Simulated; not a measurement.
# V_Ta in LiTaO3 (R3c), charge −2, part 2 of 2

How does the lattice of LiTaO3 (R3c) respond to V_Ta at charge −2, and which states lie at the filling edge? The model is a cell of 80 host atoms with 1 Ta taken out.

Plane-wave PAW DFT, PBEsol; relaxation and single points of a defect supercell at fixed charge in a uniform background.

So far: Set-up; Relaxation, PBEsol.

## Step 3: Single point on the relaxed structure

Level of this step: plane-wave PAW DFT, PBEsol; single point of a charged defect supercell on the structure relaxed with PBEsol.

The relaxed structure is kept and the sampling changed to a 2×2×2 shifted mesh. This run also reports how far each state near the gap is spread, and the spin density at the nuclei.

The sampling is now a 2×2×2 shifted mesh.

qm2_M3.point/input.yaml

```yaml
crystal:
  checkpoint: "../qm2_M3.relax.run"
  host: checkpoint
total_charge: -2
basis:
  ecutwfc: 420
  xc_grid: 2
hamiltonian:
  xc: pbesol
kpoints:
  mp_grid: { grid: [2, 2, 2], shift: [0.5, 0.5, 0.5] }
magnetization:
  spin_polarized: true
  initial_magnetization: 3
  spin_locking: { lock_magnetization: hard }
scf:
  occupations: { method: fermi_dirac, width: 0.01 }
  max_iter: 80
output:
  forces: true
  eigenvalues: true
  charged_corrections:
    epsilon: [5.06, 5.06, 5.17]
    static_epsilon: [42.66, 42.66, 37.55]
    defect_position: [0.499596, 0.499596, 0.499596]
  eigenstates: { localisation: true }
  populations: true
  efg: {}
checkpoint:
  read: "../qm2_M3.relax.run"
  write: "../qm2_M3.point.run"
  compress: false
  write_wavefunctions: false
  write_every: 100000
```

Started as:

```sh
dft run input.yaml --threads 4 --pin off --max-ram 14131MiB --backend cpu --events-out ev --progress --plain --runs-dir out
```

Numbers of over 12 decimals in the logs are rounded to 6 here.

The log of the run:

```text
[...]
crystal.checkpoint: the structure is that of <dir>, a `relax` run, at its step 10: its result, under pbesol at a charge of -2 e; 79 atoms read, 0 with a starting moment; crystal.structure_sha256 for this input is
Ta: output.efg is read without spin–orbit coupling, which moves field gradients at and beside such atoms by some per cent and up to a factor of two; PAW files take it under magnetization.noncollinear and magnetization.spin_orbit
[...]
Crystal: 79 atoms, lattice volume = 840.170 Å³
Basis set: ecut = 420 eV, 16399 PW (Γ), exchange–correlation on 150×150×150 points (8 copies of the dense FFT grid, shifted against one another)
Bands: 347, of which v1, the nominal top of the filled ones, is band 267 counted from 1 (266 counted from 0)
Symmetry: 1 space group operations
[...]
k-points: 4 of 8 (time reversal used)
[...]
Stability of the state it starts from, as read at its close in the collinear treatment: not read negative (Ritz values of 1 − χ₀K, real part plus size of imaginary part, from 1.0 to 1.1, by its mixing steps under no symmetry); [...]
Starting moments: Σ|m| = 3 μB on 79 of 79 sites; this step starts from the density that it was given
[...]
iter 1 solved again at ethr=3.92e-7 eV; its pass at ethr=3.10e-3 eV (dr2=2.09e-3 eV) is discarded
[...]
SCF iter   7: F=-177330.795852 eV  HF=-177330.795852 eV  |F-HF|=3.70e-8  |Δ(HF+E_count)|=   1.39e-8  Δρ=1.51e-6 (↑1.32e-6 ↓1.51e-6)  dr2=7.30e-8  dr2_m=2.24e-9  M=3.000 μB ∫|m|=3.335 μB  ethr=1.88e-11  ⟨swp⟩=2.5  Hψ=8973  notcnv=0
SCF 1 converged in 7 iterations: F = -177330.795852 eV  dr2 = 7.30e-8
[...]
SCF converged after 7 iterations
[...]
Magnetization: 3.0000 μB (268.0000 up, 265.0000 down)
Absolute magnetization: 3.3384 μB (∫|ρ↑−ρ↓|, with the PAW one-centre terms)
[...]
Per-site moments (μB) at R_I (Å): [(-1.741352283445663e-5, 0.818464), (2.9361651444346013e-5, 0.784073), (-0.000166458, 0.788963), [... 76 left out ...]
Free energy (F): -177330.795852 eV
[...]
Internal energy: -177330.795852 eV  (E = F + TS)
E sigma→0 (E₀):  -177330.795852 eV
Fermi energy:    7.601083 (↑ 9.124410, ↓ 7.601053) eV
[...]
--- Forces (eV/Å), atoms counted from 1 ---
  atom   1  Li    -0.00070806     0.00179910     0.00075382
  atom   2  Li     0.00083824     0.00265638     0.00448275
  [... 11 atoms left out ...]
  atom  14  O     -0.00268636     0.00590177     0.00472123
  [... 14 atoms left out ...]
  atom  29  O      0.00539389     0.00140368     0.00357382
  atom  30  Li    -0.00369452     0.00071818     0.00867166
  [... 5 atoms left out ...]
  atom  36  O     -0.00516648    -0.01035968     0.00623670
  [... 11 atoms left out ...]
  atom  48  O     -0.00380896    -0.00647553     0.00689224
  [... 1 atom left out ...]
  atom  50  Li     0.00138948     0.00067226     0.00666954
  [... 4 atoms left out ...]
  atom  55  O      0.00973490     0.00052167     0.00700503
  [... 4 atoms left out ...]
  atom  60  Li     0.00107904     0.00052101     0.00709074
  [... 6 atoms left out ...]
  atom  67  O     -0.00553404     0.01064211     0.00606717
  [... 12 atoms left out ...]
  max |Σ_I F_I| component: 9.01e-5 eV/Å
--- PAW observables at the nuclei: V_zz in 10²¹ V/m², potentials from the cell's mean, atoms counted from 1 ---
  [... 2 lines on atoms farther from the defect left out ...]
  atom   2  Li V_zz =    +0.063702   η = 0.0040   by run symmetry: allowed
            electrostatic potential = -173.795607 V   contact ρ = 93.028980 e/Å³   contact ρ_s (e/Å³): all electrons +0.000025, valence +0.000032
  [... 22 lines on atoms farther from the defect left out ...]
  atom  14  O  V_zz =    -3.430300   η = 0.1434   by run symmetry: allowed
[...]
atom  29  O  V_zz =    -3.420666   η = 0.1486   by run symmetry: allowed
[...]
atom  30  Li V_zz =    +0.126647   η = 0.5719   by run symmetry: allowed
[...]
atom  36  O  V_zz =   +17.599564   η = 0.1463   by run symmetry: allowed
[...]
atom  48  O  V_zz =    -3.417907   η = 0.1521   by run symmetry: allowed
[...]
atom  50  Li V_zz =    +0.126083   η = 0.5607   by run symmetry: allowed
[...]
atom  55  O  V_zz =   +17.595395   η = 0.1460   by run symmetry: allowed
[...]
atom  60  Li V_zz =    +0.125994   η = 0.5644   by run symmetry: allowed
[...]
atom  67  O  V_zz =   +17.618006   η = 0.1454   by run symmetry: allowed
[...]
F Makov-Payne    = n/a  (the rows are of the electrons' constant alone; dft place-levels tells what screens the charge)
[...]
--- Band table (eV; the first three rows and the last of 8) ---
[...]
[... further k-points left out ...]
--- Löwdin populations: 79 sites ---
  site symbol       q [e]    m [muB]
     0     Li      2.2885    -0.0002
     1     Li      2.2741    -0.0002
  [... 11 atoms left out ...]
    13      O      6.7241     0.0108
  [... 14 atoms left out ...]
    28      O      6.7244     0.0109
    29     Li      2.2836    -0.0019
  [... 5 atoms left out ...]
    35      O      6.5842     0.6954
  [... 11 atoms left out ...]
    47      O      6.7241     0.0108
  [... 1 atom left out ...]
    49     Li      2.2837    -0.0019
  [... 4 atoms left out ...]
    54      O      6.5843     0.6955
  [... 4 atoms left out ...]
    59     Li      2.2837    -0.0019
  [... 6 atoms left out ...]
    66      O      6.5839     0.6958
  [... 12 atoms left out ...]
  spilling = 0.005436 (of n_electrons = 533.000000)
```

It took 3 min on 4 threads of Arm Neoverse V2, shared host; peak memory 5.6 GiB; 11 min of CPU time.

Reading the cycles: dr2 is the Hartree energy of the density residual (eV), the measure of convergence; HF is the Harris–Foulkes estimate of the energy, which meets the free energy F at convergence.

Under PBEsol at a 2×2×2 shifted mesh the largest force component on this structure is 0.12 eV/Å, so it isn't at rest in these settings.

States next to the filling edge at the first k-point, on the run's own zero (eigenstates.tsv). The participation number counts the atoms that a state is spread over, of 79; bands count from 0.

| spin | band | energy (eV) | occupation | participation | largest share on | share |
| --- | --- | --- | --- | --- | --- | --- |
| down | 259 | 7.061 | 1.00 | 33.7 | O48 | 0.06 |
| down | 260 | 7.110 | 1.00 | 34.9 | O55 | 0.06 |
| down | 261 | 7.157 | 1.00 | 25.8 | O67 | 0.07 |
| down | 262 | 7.176 | 1.00 | 24.9 | O55 | 0.08 |
| down | 263 | 7.234 | 1.00 | 17.3 | O14 | 0.12 |
| down | 264 | 7.274 | 1.00 | 20.2 | O48 | 0.10 |
| down | 265 | 7.924 | 0.00 | 7.8 | O67 | 0.20 |
| down | 266 | 8.146 | 0.00 | 6.4 | O67 | 0.26 |
| down | 267 | 8.156 | 0.00 | 6.4 | O55 | 0.30 |
| down | 268 | 11.030 | 0.00 | 25.7 | Ta3 | 0.08 |
| down | 269 | 11.049 | 0.00 | 24.0 | Ta3 | 0.10 |
| up | 262 | 6.986 | 1.00 | 30.5 | O68 | 0.06 |
| up | 263 | 7.058 | 1.00 | 34.6 | O59 | 0.06 |
| up | 264 | 7.068 | 1.00 | 38.3 | O59 | 0.05 |
| up | 265 | 7.090 | 1.00 | 16.2 | O14 | 0.12 |
| up | 266 | 7.202 | 1.00 | 14.0 | O14 | 0.14 |
| up | 267 | 7.223 | 1.00 | 15.8 | O48 | 0.12 |
| up | 268 | 11.027 | 0.00 | 25.5 | Ta3 | 0.08 |
| up | 269 | 11.045 | 0.00 | 23.8 | Ta3 | 0.10 |
| up | 270 | 11.124 | 0.00 | 21.0 | Ta3 | 0.11 |
| up | 271 | 11.417 | 0.00 | 31.9 | Ta52 | 0.06 |
| up | 272 | 11.449 | 0.00 | 33.2 | Ta3 | 0.06 |

Under PBEsol at the first k-point of a 2×2×2 shifted mesh, the highest filled state is spin down, spread over 20 of 79 atoms, and the lowest empty one, 0.65 eV above it, is spin down, spread over 8 of 79 atoms.

Valence electrons by atom (Löwdin), nearest atoms first, with the excess over far atoms of the same element, which can also hold differences between inequivalent host sites (the log counts sites from 0):

| atom | distance from the centre (Å) | electrons | excess |
| --- | --- | --- | --- |
| O29 | 2.23 | 6.724 | -0.028 |
| Li2 | 2.23 | 2.274 | -0.015 |
| O48 | 2.23 | 6.724 | -0.028 |
| O14 | 2.23 | 6.724 | -0.028 |
| O67 | 2.28 | 6.584 | -0.168 |
| O36 | 2.28 | 6.584 | -0.168 |
| O55 | 2.29 | 6.584 | -0.168 |
| Li60 | 2.85 | 2.284 | -0.005 |

The largest moments in the atoms' spheres: O67 0.57, O36 0.57, O55 0.57, O56 0.23, O37 0.23, O65 0.23 μB.

Isotropic hyperfine couplings from the contact spin densities (Fermi contact term with core polarisation, no dipolar part), the largest:

| atom | isotope | distance from the centre (Å) | contact spin density (e/Å³) | A (MHz) |
| --- | --- | --- | --- | --- |
| Ta33 | 181Ta | 3.77 | -0.897 | -24.0 |
| Ta53 | 181Ta | 3.77 | -0.896 | -24.0 |
| Ta63 | 181Ta | 3.76 | -0.895 | -23.9 |
| O56 | 17O | 4.42 | 0.287 | -8.6 |
| O37 | 17O | 4.42 | 0.285 | -8.5 |
| O65 | 17O | 4.42 | 0.283 | -8.5 |
| Ta62 | 181Ta | 5.13 | -0.299 | -8.0 |
| Ta52 | 181Ta | 5.13 | -0.297 | -8.0 |
| Ta32 | 181Ta | 5.14 | -0.297 | -8.0 |
| O55 | 17O | 2.29 | 0.193 | -5.8 |

## Step 4: Outcome

| Item | Value |
| --- | --- |
| charge | −2 |
| total moment | 3.00 μB, locked in the input |
| energy gained in the first finished relaxation of this state as set up | 5.04 eV, from the randomly displaced start |
| largest displacement from the ideal sites | 0.76 Å |
| atoms nearest to the centre | O 2.23, Li 2.23, O 2.23, O 2.23, O 2.28, O 2.28, O 2.29 Å |
| highest filled state at the first k-point | spin down, spread over 20 of 79 atoms |
| lowest empty state at the first k-point | 0.65 eV above it, spin down, spread over 8 of 79 atoms |
| largest moment in an atom's sphere | 0.57 μB on O67; 2 others come within a tenth of that |
| largest contact hyperfine coupling | -24 MHz (181Ta, Ta33) |

At charge −2 the cell relaxes by 5.04 eV from its start (a figure that depends in part on that start) in its first finished relaxation; after the last one (PBEsol) atoms stand up to 0.76 Å from the ideal sites; at the first k-point the highest filled state is spread over 20 of 79 atoms and the lowest empty one lies 0.65 eV above it. The energy fell by 5.040 eV from the randomly displaced start; against the sites as typed, Li2 ends farthest off, by 0.76 Å, once the mean shift is taken out. Keep in mind: PBEsol makes the gap too small and tends to spread out bound carriers; spin–orbit coupling, which can matter with heavy atoms, is left out; force components of up to 0.12 eV/Å remain in a run at the final settings.

[Logs are printed without paths, hosts, clocks, repeated set-up lines and the standing remarks that a program may print on its own settings, such as how far it seeks lower states.]

[Hosts, paths, dates, database ids (printed as entryN), source tags and the programs' standing remarks are cut or masked in the printed files.]

[A defect's name tells the site on which it was built; relaxed atoms can leave that site.]

[For some hosts the program warned that the k-mesh of the response run may be too coarse for force constants and the static dielectric constant; such warnings are not shown here.]
